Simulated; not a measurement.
# Angle-resolved view of monolayer PtTeSe

Wanted: the bands by layer, the work function or ionisation potential, and valence spectra of monolayer PtTeSe. Spin–orbit coupling is left out of the bands unless a step names it.

Method: DFT, LDA, plane-wave PAW, default files, scalar-relativistic.

### 1. Set-up

The structure is trigonal, space group P3m1 (No. 156). Conventional cell: a = 3.908 Å, b = 3.908 Å, c = 5.342 Å, α = 90.00°, β = 90.00°, γ = 120.00°. Nearest to Pt lie 3 Se at 2.59 Å and 3 Te at 2.65 Å. Nearest to Te lie 3 Pt at 2.65 Å. Se has 3 Pt at 2.59 Å nearest. Farther neighbours and most contacts between anions are not listed.

### 2. The crystal that the slab is cut from

The crystal itself, as given and without relaxation, is the reference for what the surface changes.

input.yaml reads:

```yaml
crystal:
  lattice:
    - [3.9076674072, 0.0, 0.0]
    - [-1.9538337036, 3.3841392442, 0.0]
    - [0.0, 0.0, 5.34241448]
  atoms:
    - { symbol: Pt, position: [0.3333333333, 0.6666666667, 0.99248566] }
    - { symbol: Te, position: [0.0, 0.0, 0.25261467] }
    - { symbol: Se, position: [0.6666666667, 0.3333333333, 0.75489867] }
kpoints:
  mp_grid: { grid: [12, 12, 8] }
scf:
  occupations: { method: fermi_dirac, width: 0.05 }
  n_extra_bands: 12
hamiltonian:
  xc: lda
  pseudopotentials: { kind: paw }
output:
  forces: true
  stress: true
  efg: { contact_densities: true }
  dos:
    projected: true
    de: 0.05
    e_range: [-30, 12]
    nscf_kmesh: { grid: [18, 18, 10] }
```

On the command line:

```sh
dft run input.yaml --threads 2 --pin off --max-ram 4096MiB --backend cpu --events-out ev --progress --plain --runs-dir out
```

Numbers of over 12 decimals in the logs are rounded to 6 here.

The program printed:

```text
scf.n_extra_bands = 12 over 25 filled bands (N_el = 50.0): the run solves 37 bands
Te, Pt: output.efg is read without spin–orbit coupling, which moves field gradients at and beside such atoms by some per cent and up to a factor of two; PAW files take it under magnetization.noncollinear and magnetization.spin_orbit
Engine: dft, x86_64-unknown-linux-gnu
Pseudopotentials: kind: paw
Pseudopotential: Pt, paw, valence charge 18, recommended cutoff 420 eV (normal), Pt.paw
Pseudopotential: Te, paw, valence charge 16, recommended cutoff 420 eV (normal), Te.paw
Pseudopotential: Se, paw, valence charge 16, recommended cutoff 420 eV (normal), Se.paw
Functional definition: SPW92
  exchange = slater_x
  correlation = pw_c
Crystal: 3 atoms, lattice volume = 70.649 Å³
Basis set: ecut = 420 eV, 1397 PW (Γ)
Bands: 37, of which v1, the nominal top of the filled ones, is band 25 counted from 1 (24 counted from 0)
Symmetry: 6 space group operations
Space group: P3m1 (ITA 156), of the structure as read, at distance tolerance 4.1e-5 Å
k-points: 131 of 1152 (time reversal used)
Non-local potential: Pt, projectors of the file, l = 0: 3, l = 1: 2, l = 2: 2, l = 3: 1
Non-local potential: Te, projectors of the file, l = 0: 2, l = 1: 2, l = 2: 2, l = 3: 2
Non-local potential: Se, projectors of the file, l = 0: 2, l = 1: 2, l = 2: 3, l = 3: 1
PAW form: soft (Blöchl's): semilocal exchange-correlation on the pseudo side does not see the compensation charge
PAW frozen core: Pt, regenerated for the run's functional, and the local potential with it (the file was generated under x = pbe(κ = 0.804, μ = 0.219515), c = pbe(β = 0.066725))
PAW frozen core: Te, regenerated for the run's functional, and the local potential with it (the file was generated under x = pbe(κ = 0.804, μ = 0.219515), c = pbe(β = 0.066725))
PAW frozen core: Se, regenerated for the run's functional, and the local potential with it (the file was generated under x = pbe(κ = 0.804, μ = 0.219515), c = pbe(β = 0.066725))
PAW one-centre angular grid: Pt, 590 points (default); XC on 64 Gauss nodes
PAW one-centre angular grid: Te, 590 points (default); XC on 64 Gauss nodes
PAW one-centre angular grid: Se, 590 points (default); XC on 64 Gauss nodes
Initial density: superposition of atomic densities (neutral atoms: chi_scale 0, normalization atom), corrected by the library's trained network
Initial wavefunctions: pseudopotential atomic-orbital guess
Functional: x = slater, c = lda
SCF iter   1: F=—  HF=-24456.582220 eV  |F-HF|=—  |Δ(HF+E_count)|=         —  Δρ=5.32e-3  dr2=1.07e-2  ethr=1.77e-3  ⟨swp⟩=6.2  Hψ=21480  notcnv=0  defer=274
preconditioner: auto → LDOS  [metal: Δε(μ)=0.053 eV  Ē_g=13.183 eV  σ=0.050 eV  W_gap=0.26  n_scr=22 (ndim 8)  ℏωp=20.7 eV  f_vac=0.031  D(μ)=1.01/eV (n_scr^D=2)  β→1.0]
SCF iter   2: F=—  HF=-24456.580421 eV  |F-HF|=—  |Δ(HF+E_count)|=   1.80e-3  Δρ=2.21e-3  dr2=4.89e-3  ethr=2.15e-5  ⟨swp⟩=2.0  Hψ=9668  notcnv=0  defer=549
SCF iter   3: F=—  HF=-24456.578736 eV  |F-HF|=—  |Δ(HF+E_count)|=   1.69e-3  Δρ=6.97e-4  dr2=6.05e-4  ethr=9.79e-6  ⟨swp⟩=2.1  Hψ=7644  notcnv=0  defer=549
SCF iter   4: F=—  HF=-24456.578536 eV  |F-HF|=—  |Δ(HF+E_count)|=   2.00e-4  Δρ=1.06e-4  dr2=7.96e-6  ethr=1.21e-6  ⟨swp⟩=2.0  Hψ=6376  notcnv=0  defer=549
SCF iter   5: F=—  HF=-24456.578533 eV  |F-HF|=—  |Δ(HF+E_count)|=   2.99e-6  Δρ=2.48e-5  dr2=4.98e-7  ethr=1.59e-8  ⟨swp⟩=2.0  Hψ=6413  notcnv=0  defer=549
SCF iter   6: F=-24456.578533 eV  HF=-24456.578533 eV  |F-HF|=2.20e-8  |Δ(HF+E_count)|=   4.39e-8  Δρ=6.25e-6  dr2=3.74e-8  ethr=2.00e-10  ⟨swp⟩=11.2  Hψ=27231  notcnv=0
SCF 1 converged in 6 iterations: F = -24456.578533 eV  dr2 = 3.74e-8
  greatest PAW one-centre occupation: 1.000 electrons in one spin orbital (limit 2), on the Se atom at site 2 (counted from 0), in its partial waves of l = 2
NSCF: frozen V_eff on 330 k-points
SCF converged after 6 iterations
Free energy (F): -24456.578533 eV
Harris-Foulkes:  -24456.578533 eV  (|F-HF|=2.20e-8)
Internal energy: -24456.570136 eV  (E = F + TS)
E sigma→0 (E₀):  -24456.574334 eV
Entropy (-TS):   -0.008397 eV (-2.799 meV/atom)
Fermi energy:    12.210581 eV
--- Per-component energies (eV) ---
  E_band       = -886.060271
  E_kinetic    = 938.685691
  E_local      = -5940.736124  (includes V_loc(G=0)·N_el)
  E_nonlocal   = -686.447793
  E_hartree    = 2887.435412
  E_xc         = -487.893318
  E_vxc        = -506.198417  (∫ρ·V_xc dr)
  E_paw        = -15515.761242  (= ΣΔE_a)
  E_vpaw       = -466.232267  (= ΣTr[D̂ρ^β])
  E_aug_tail   = -0.000620  (compensation charges beyond the density's cutoff)
  E_ewald      = -5655.212035
  E_core_change = 3.359893  (= ΣΔE_core)
  E_smearing   = -0.008397  (= −TS)
  E_closure    = -0.000000  (closes the sum)
  Σ components = -24456.578533   (vs F -24456.578533, Δ=0.00e0)
--- Forces (eV/Å), atoms counted from 1 ---
  atom   1  Pt    -0.00000000     0.00000000    -0.07477337
  atom   2  Te    -0.00000000    -0.00000000    -0.17286042
  atom   3  Se     0.00000000     0.00000000     0.24768971
  max |Σ_I F_I| component: 5.59e-5 eV/Å
--- Stress (GPa, compression-positive) ---
       -4.343133       0.000000       0.000000
       -0.000000      -4.343133      -0.000000
       -0.000000      -0.000000      -4.981273
  P = ⅓ Tr σ = -4.5558 GPa (-45.558 kbar)
--- PAW observables at the nuclei: V_zz in 10²¹ V/m², potentials from the cell's mean, atoms counted from 1 ---
  atom   1  Pt V_zz =    +8.342857   η = 0.0000   by run symmetry: allowed
            electrostatic potential = -16114.637727 V   contact ρ = 12038608.197989 e/Å³
  atom   2  Te V_zz =    -5.852929   η = 0.0000   by run symmetry: allowed
            electrostatic potential = -8650.719454 V   contact ρ = 1462983.282314 e/Å³
  atom   3  Se V_zz =    -0.894377   η = 0.0000   by run symmetry: allowed
            electrostatic potential = -4714.745564 V   contact ρ = 261639.086758 e/Å³
--- Band table (eV; the first three rows and the last of 131) ---
  k-point 0: bands = [... 21 lower, 9.7037, 11.5196, 11.5196, 12.9525, 13.6876, 13.6876, 15.2248, 16.5294, ... 8 higher]
  k-point 1: bands = [... 21 lower, 9.7023, 11.4496, 11.4496, 12.5416, 13.8012, 13.8012, 15.4540, 16.7840, ... 8 higher]
  k-point 2: bands = [... 21 lower, 9.6894, 11.2976, 11.2976, 11.7178, 14.0702, 14.0702, 15.8996, 17.3570, ... 8 higher]
  k-point 130: bands = [... 21 lower, 8.3495, 8.8879, 9.7639, 9.8628, 13.8365, 14.4685, 17.7625, 18.4247, ... 8 higher]
```

Elapsed: 96 s, on 2 threads of AMD EPYC 7R43, shared host; peak memory 0.71 GiB.

Numbers from this step:

```yaml
free_energy: -24456.5785 eV
energy_at_zero_smearing: -24456.5743 eV
smearing_term_ts: 0.008397 eV
fermi_energy: 12.21 eV
symmetry_operations: 6
pressure: -4.556 GPa
zero_of_energy: Fermi level
share_of_occupied_states_in_no_projected_shell: 0.0099 of the occupied states in the window
dos_at_the_fermi_level: 0.8534 states/eV/cell
```

This run's widths, added to any smearing of the DOS itself: Gaussian 0.3 eV, Lorentzian 0.1 eV plus 0.03 an eV of depth. Table of intensity by binding energy, zero at the Fermi level; values in % of the maximum within 13 eV:

```tsv
binding energy (eV)	100 eV	1486.7 eV	2984.3 eV	5414.7 eV
-1	0.581	0.648	0.640	0.655
0	4.17	5.14	5.01	5.16
1	15.2	19.8	18.9	19.2
2	36.1	41.2	40.3	40.6
3	74.9	76.5	76.3	76.7
4	82.5	83.9	83.5	83.5
5	52.4	55.9	55.5	56.2
6	38.2	42.6	42.1	42.9
7	6.23	7.40	7.39	7.80
8	1.34	1.50	1.52	1.62
9	0.869	0.973	1.01	1.15
10	0.926	1.06	1.16	1.43
11	2.30	2.75	3.13	4.16
12	19.6	23.9	27.7	37.7
13	8.69	9.78	11.0	14.4
14	11.1	12.5	14.2	18.7
15	1.60	1.83	2.07	2.72
16	0.547	0.622	0.694	0.896
```

Maxima picked by a test of local sharpness, so broad peaks and shoulders can be missing; peaks within 0.45 eV of a curve's cut are left out. Valence peaks, by row:

```tsv
photon energy (eV)	binding energy (eV)	height (% of the maximum within 13 eV)	main shell	its share (%)
100	13.5	19.69	Se 4s	81.52
100	11.9	20.53	Te 5s	60.81
100	5.45	74.25	Pt 5d	87.24
100	4.1	84.11	Pt 5d	91.3
100	3.2	100	Pt 5d	94.58
1487	13.5	21.84	Se 4s	80.83
1487	11.9	25.04	Te 5s	66.19
1487	5.45	78.79	Pt 5d	78.74
1487	4.1	86.12	Pt 5d	85.41
1487	3.2	100	Pt 5d	90.59
2984	13.5	24.47	Se 4s	81.45
2984	11.9	29	Te 5s	69.36
2984	5.45	77.94	Pt 5d	79.77
2984	4.1	85.65	Pt 5d	86.05
2984	3.2	100	Pt 5d	90.78
5415	13.5	31.83	Se 4s	82.9
5415	11.9	39.48	Te 5s	74.48
5415	5.45	78.32	Pt 5d	78.22
5415	4.1	85.78	Pt 5d	84.68
5415	3.2	100	Pt 5d	89.46
```

Recipe: projected DOS times atomic cross section and asymmetry factor (unpolarised light, 54.7° from the beam), occupied states only, Fermi edge at 300 K, a Lorentzian width of 0.1 eV growing by 0.03 eV per eV of binding energy, and a resolution of 0.3 eV. Curves are cut 10 eV under the photon energy, above any shell that the free atom's threshold puts out of reach, or at the lower edge of the window: 16.1 eV at 100 eV, 16.1 eV at 1486.7 eV, 16.1 eV at 2984.3 eV and 16.1 eV at 5414.7 eV. Matrix elements of the solid and inelastic losses aren't modelled, nor non-dipole terms, which matter above 3 keV.

How the area divides among the shells (%):

```tsv
shell	100 eV	1486.7 eV	2984.3 eV	5414.7 eV
Pt 6s	0.4	0.8	1.0	1.5
Pt 5d	76.8	67.7	67.2	62.5
Te 5s	4.5	5.5	6.6	9.1
Te 5p	4.5	8.5	9.0	9.9
Se 4s	7.0	7.1	7.9	9.9
Se 4p	6.6	10.4	8.2	6.9
```

Cross sections used, in Mb an electron:

```tsv
shell	100 eV	1486.7 eV	2984.3 eV	5414.7 eV
Pt 6s	0.0087	2.6e-4	8.4e-5	2.9e-5
Pt 5d	0.15	0.0022	5.1e-4	1.1e-4
Te 5s	0.042	8.4e-4	2.4e-4	7.4e-5
Te 5p	0.020	6.2e-4	1.5e-4	3.9e-5
Se 4s	0.065	0.0011	2.8e-4	8.1e-5
Se 4p	0.027	6.9e-4	1.3e-4	2.4e-5
```

At this lattice the functional leaves a pressure of -4.6 GPa, which narrows the bands against the functional's own equilibrium. At the Fermi level the DOS is 0.85 states/eV a cell, and on the broadened curves Te 5p holds 37 % of the total there.

### 3. Relaxing the atoms

System of this step: TePtSe. The cell holds 3 atoms: 1 Te, 1 Pt and 1 Se. Its edges and angles: a = 3.908 Å, b = 3.908 Å, c = 17.659 Å, α = 90.0°, β = 90.0°, γ = 120.0°. It derives from TePtSe. How the cell was made: sheets cut from a layered crystal; 1 sheet. Regions: L1, 1 atom (1 Te); L2, 1 atom (1 Pt); L3, 1 atom (1 Se). Vacuum lies along c.

Levels and vacuum steps follow bond lengths, so the atoms are relaxed first. A dipole correction cancels the field between unlike faces. A dispersion term is on. Its parameters are those fitted for PBE, a rough choice beside LDA, which binds strongly by itself.

input.yaml reads:

```yaml
crystal:
  lattice:
    - [3.907667407, 0.0, 0.0]
    - [-1.953833704, 3.384139244, 0.0]
    - [0.0, 0.0, 17.6590051653]
  atoms:
    - { symbol: Te, position: [0.0, 0.0, 0.575287513] }
    - { symbol: Pt, position: [0.333333333, 0.666666667, 0.496590159] }
    - { symbol: Se, position: [0.666666667, 0.333333333, 0.424712487] }
kpoints:
  mp_grid: { grid: [12, 12, 1] }
scf:
  occupations: { method: fermi_dirac, width: 0.05 }
  n_extra_bands: 8
hamiltonian:
  xc: lda
  pseudopotentials: { kind: paw }
  dispersion: d3bj
output:
  forces: true
  write_potential: true
  volumetric_format: []
efield:
  axis: 3
  dipole_correction: true
relax:
  f_tol: 0.03
  max_steps: 45
```

The program printed:

```text
Warning: the engine holds no damping parameters fitted to this dispersion correction and functional, so the run takes those fitted to pbe (hamiltonian.dispersion, under Limitations)
[...]
Crystal: 3 atoms, lattice volume = 233.524 Å³
Basis set: ecut = 420 eV, 4643 PW (Γ)
Bands: 33, of which v1, the nominal top of the filled ones, is band 25 counted from 1 (24 counted from 0)
Symmetry: 6 space group operations
[...]
k-points: 19 of 144 (time reversal used)
[...]
SCF iter   1: F=—  HF=-24457.149499 eV  |F-HF|=—  |Δ(HF+E_count)|=         —  Δρ=3.23e-3  dr2=2.74e-2  ethr=1.77e-3  p=0.059 e·Å  D=4.54e-2 V/Å  ΔV_dip=-0.80 eV  dr2_dipole=3.27e-3  V_vac-E_F(+/−)=4.68/5.48 eV  ⟨swp⟩=8.8  Hψ=3168  notcnv=0  defer=10
efield: sawtooth ramp at fractional position 0.9500 (placed from the atoms, in the widest stretch of the axis that holds none; the zero of the levels goes with the place), width 0.1000; the density the first Hamiltonian is built on has a dipole p = 0.059 e·Å; the dipole correction subtracts the counter field D = 4.54e-2 V/Å, which shifts the + side's vacuum level by -0.80 eV against the − side's; the planar-averaged density in the ramp window peaks in size at 4.4e-5 e/Å³
[...]
SCF iter   2: F=—  HF=-24457.150141 eV  |F-HF|=—  |Δ(HF+E_count)|=   6.42e-4  Δρ=2.18e-3  dr2=5.94e-2  ethr=5.47e-5  p=0.040 e·Å  D=3.06e-2 V/Å  ΔV_dip=-0.54 eV  dr2_dipole=1.63e-2  V_vac-E_F(+/−)=4.80/5.34 eV  ⟨swp⟩=2.4  Hψ=1079  notcnv=0  defer=30
[...]
SCF iter   6: F=-24457.143777 eV  HF=-24457.143777 eV  |F-HF|=4.97e-7  |Δ(HF+E_count)|=   4.15e-6  Δρ=5.44e-5  dr2=3.86e-6  ethr=4.50e-8  p=0.057 e·Å  D=4.40e-2 V/Å  ΔV_dip=-0.78 eV  dr2_dipole=4.88e-8  V_vac-E_F(+/−)=4.62/5.40 eV  ⟨swp⟩=10.7  Hψ=4919  notcnv=0
SCF 1 converged in 6 iterations: F = -24457.143777 eV  dr2 = 3.86e-6
[...]
relax step   1: F+E_penalty+E_count = -24457.14377717 eV  Δ(F+E_penalty+E_count) = +0.000e0 eV  max|allowed force component| = 6.972e-1 eV/Å  Δτ_max = 0.0000 Å  (6 SCF iters, dr2 threshold 2.25e-5 eV, accepted)
[...]
iter 1 solved again at ethr=1.04e-4 eV; its pass at ethr=3.10e-3 eV (dr2=5.22e-2 eV) is discarded
SCF iter   1: F=—  HF=-24456.994317 eV  |F-HF|=—  |Δ(HF+E_count)|=         —  Δρ=6.22e-3  dr2=5.07e-2  ethr=1.04e-4  p=0.057 e·Å  D=4.40e-2 V/Å  ΔV_dip=-0.78 eV  dr2_dipole=1.21e-3  V_vac-E_F(+/−)=4.35/5.13 eV  ⟨swp⟩=1.7  Hψ=3087  notcnv=0  defer=32
efield: sawtooth ramp at fractional position 0.9500 (handed on by an earlier solve), width 0.1000; the density the first Hamiltonian is built on has a dipole p = 0.057 e·Å; the dipole correction subtracts the counter field D = 4.40e-2 V/Å, which shifts the + side's vacuum level by -0.78 eV against the − side's; the planar-averaged density in the ramp window peaks in size at 6.9e-6 e/Å³
[...]
SCF iter   2: F=—  HF=-24456.982292 eV  |F-HF|=—  |Δ(HF+E_count)|=   1.20e-2  Δρ=3.23e-3  dr2=1.42e-2  ethr=1.01e-4  p=0.044 e·Å  D=3.37e-2 V/Å  ΔV_dip=-0.60 eV  dr2_dipole=9.42e-4  V_vac-E_F(+/−)=4.53/5.12 eV  ⟨swp⟩=2.4  Hψ=903  notcnv=0  defer=32
[...]
SCF iter   6: F=-24456.979617 eV  HF=-24456.979615 eV  |F-HF|=2.31e-6  |Δ(HF+E_count)|=   2.07e-5  Δρ=6.98e-5  dr2=1.07e-5  ethr=6.08e-8  p=0.048 e·Å  D=3.69e-2 V/Å  ΔV_dip=-0.65 eV  dr2_dipole=5.67e-8  V_vac-E_F(+/−)=4.54/5.19 eV  ⟨swp⟩=11.3  Hψ=5120  notcnv=0
SCF 2 converged in 6 iterations: F = -24456.979617 eV  dr2 = 1.07e-5
  Residual-converged pass: ⟨swp⟩=1.0  Hψ=703  notcnv=0  max |occ|·‖R‖ = 7.0e-9 eV (tolerance 1.0e-8 eV)  dr2=1.07e-5  dr2_onsite=5.59e-7  max |Δocc| = 8.6e-14
relax step   2: F+E_penalty+E_count = -24456.97961745 eV  Δ(F+E_penalty+E_count) = +1.642e-1 eV  max|allowed force component| = 1.942e0 eV/Å  Δτ_max = 0.1950 Å  (6 SCF iters, dr2 threshold 3.04e-5 eV, rejected (line search))
SCF iter   1: F=—  HF=-24457.189237 eV  |F-HF|=—  |Δ(HF+E_count)|=         —  Δρ=4.33e-3  dr2=2.59e-2  ethr=4.55e-4  p=0.048 e·Å  D=3.69e-2 V/Å  ΔV_dip=-0.65 eV  dr2_dipole=1.45e-3  V_vac-E_F(+/−)=4.70/5.35 eV  ⟨swp⟩=7.2  Hψ=2320  notcnv=0  defer=32
[...]
SCF iter   8: F=-24457.182397 eV  HF=-24457.182397 eV  |F-HF|=2.10e-8  |Δ(HF+E_count)|=   2.96e-8  Δρ=4.42e-6  dr2=4.08e-8  ethr=2.00e-10  p=0.055 e·Å  D=4.27e-2 V/Å  ΔV_dip=-0.75 eV  dr2_dipole=1.68e-11  V_vac-E_F(+/−)=4.58/5.34 eV  ⟨swp⟩=9.0  Hψ=4364  notcnv=0
SCF 3 converged in 8 iterations: F = -24457.182397 eV  dr2 = 4.08e-8
relax step   3: F+E_penalty+E_count = -24457.18239681 eV  Δ(F+E_penalty+E_count) = -3.862e-2 eV  max|allowed force component| = 5.452e-2 eV/Å  Δτ_max = 0.0633 Å  (8 SCF iters, accepted)
SCF iter   1: F=—  HF=-24457.182506 eV  |F-HF|=—  |Δ(HF+E_count)|=         —  Δρ=1.47e-4  dr2=1.87e-5  ethr=2.53e-7  p=0.055 e·Å  D=4.27e-2 V/Å  ΔV_dip=-0.75 eV  dr2_dipole=4.53e-7  V_vac-E_F(+/−)=4.59/5.34 eV  ⟨swp⟩=3.9  Hψ=1722  notcnv=0  defer=32
[...]
SCF iter   5: F=-24457.182540 eV  HF=-24457.182540 eV  |F-HF|=1.05e-8  |Δ(HF+E_count)|=   2.23e-7  Δρ=5.11e-6  dr2=4.25e-8  ethr=2.00e-10  p=0.055 e·Å  D=4.28e-2 V/Å  ΔV_dip=-0.76 eV  dr2_dipole=1.48e-9  V_vac-E_F(+/−)=4.58/5.34 eV  ⟨swp⟩=9.3  Hψ=4288  notcnv=0
SCF 4 converged in 5 iterations: F = -24457.182540 eV  dr2 = 4.25e-8
relax step   4: F+E_penalty+E_count = -24457.18253986 eV  Δ(F+E_penalty+E_count) = -1.430e-4 eV  max|allowed force component| = 1.522e-2 eV/Å  Δτ_max = 0.0032 Å  (5 SCF iters, accepted)
NSCF: frozen V_eff on 19 k-points
the band table was solved once a step of the walk had ended and its energy, with any forces and stress, was formed, with the checks that follow a solve (3508 applications of the Hamiltonian). They found nothing against the state; the energy, forces and stress were not computed again (output.eigenvalues in the input reference)
WARN: The output density's exchange-correlation potential varies sharply where the density is thin. Do not read a vacuum level from v_tot or v_xc, or from such a field of the output density. On a cell that repeats whose density bears no net charge and no dipole along the vacuum's axis use v_es (v_loc + v_h of the components); under efield.dipole_correction with no amplitude use v_es + v_field, which holds any externa [...]
SCF converged after 5 iterations
Free energy (F): -24457.182540 eV
[...]
Internal energy: -24457.182528 eV  (E = F + TS)
E sigma→0 (E₀):  -24457.182534 eV
Entropy (-TS):   -0.000012 eV (-0.004 meV/atom)
Fermi energy:    0.206252 eV
Dipole field:    D = 0.042800 V/Å  (p = 0.055235 e·Å, saw-weighted, corrected)
Work function:   Φ+ = 4.5835 eV   Φ− = 5.3393 eV
Levels:          The Fermi level and band energies are counted from a zero that moves with the ramp; work functions are not
[...]
--- Forces (eV/Å), atoms counted from 1 ---
  atom   1  Te     0.00000000     0.00000000     0.00670060
  atom   2  Pt    -0.00000000    -0.00000000    -0.01521194
  atom   3  Se    -0.00000000     0.00000000     0.00854863
  max |Σ_I F_I| component: 3.73e-5 eV/Å
--- Band table (eV; the first three rows and the last of 19) ---
  k-point 0: bands = [... 21 lower, -1.8473, -0.8339, -0.4636, -0.4636, 2.4125, 2.4125, 3.5120, 4.5706, ... 4 higher]
  k-point 1: bands = [... 21 lower, -2.0392, -0.7754, -0.5479, -0.5026, 1.8763, 2.2901, 3.7916, 4.9011, ... 4 higher]
  k-point 2: bands = [... 21 lower, -2.4929, -0.9171, -0.6813, -0.3914, 0.9855, 2.0892, 4.3150, 4.8794, ... 4 higher]
  k-point 18: bands = [... 21 lower, -3.3285, -2.5117, -1.8085, -1.6368, 0.7898, 1.5072, 4.9249, 6.5806, ... 4 higher]
--- Relaxed structure (4 steps of the walk, 3 accepted, 0 SCFs on fresh bases) ---
  F+E_penalty+E_count = -24457.18253986 eV   max|allowed force component| = 1.522e-2 eV/Å
  atoms:
    - { symbol: Te, position: [1.1390388413421382e-18, -5.695194207439409e-19, 0.571882] }
    - { symbol: Pt, position: [0.333333, 0.666667, 0.496760] }
    - { symbol: Se, position: [0.666667, 0.333333, 0.427948] }
```

The job ended after 45 s (2 threads; peak memory 0.54 GiB; 86 s of CPU time).

The steps of the relaxation:

```tsv
step	energy less that of the first step (eV)	largest force component (eV/Å)
1	0.0000	0.6972
2	0.1642	1.9423
3	-0.0386	0.0545
4	-0.0388	0.0152
```

Relaxation step 2 was tried and not accepted.

The run keeps the 6 symmetry operations that it works with, so distortions that break them were not tested.

The atoms that moved most (Å):

```tsv
atom	dx	dy	dz	length
Te1	0.000	0.000	-0.060	0.060
Se3	0.000	0.000	0.057	0.057
```

Final coordinates:

```
Te Pt Se
1.0
     3.90767    0.00000    0.00000
    -1.95383    3.38414    0.00000
     0.00000    0.00000   17.65901
Te Pt Se
1 1 1
Direct
  0.00000 0.00000 0.57188
  0.33333 0.66667 0.49676
  0.66667 0.33333 0.42795
```

This step gave:

```yaml
free_energy: -24457.1825 eV
fermi_energy: 0.2063 eV
gap_by_band_count: 0.9503 eV
work_function_upper_face: 4.583 eV
work_function_lower_face: 5.340 eV
```

The relaxation ends 13 meV an atom lower, with a largest force component of 0.015 eV/Å.

(Continued in part 2 of 3.)

[Logs are printed without paths, hosts, clocks, repeated set-up lines and the standing remarks that a program may print on its own settings, such as how far it seeks lower states.]

[Hosts, paths, dates, database ids (printed as entryN), source tags and the programs' standing remarks are cut or masked in the printed files.]

[Maps of the electrostatic potential energy from the program leave out the sawtooth potential of an applied field or a dipole correction, so their vacuum need not be flat; work functions include it.]
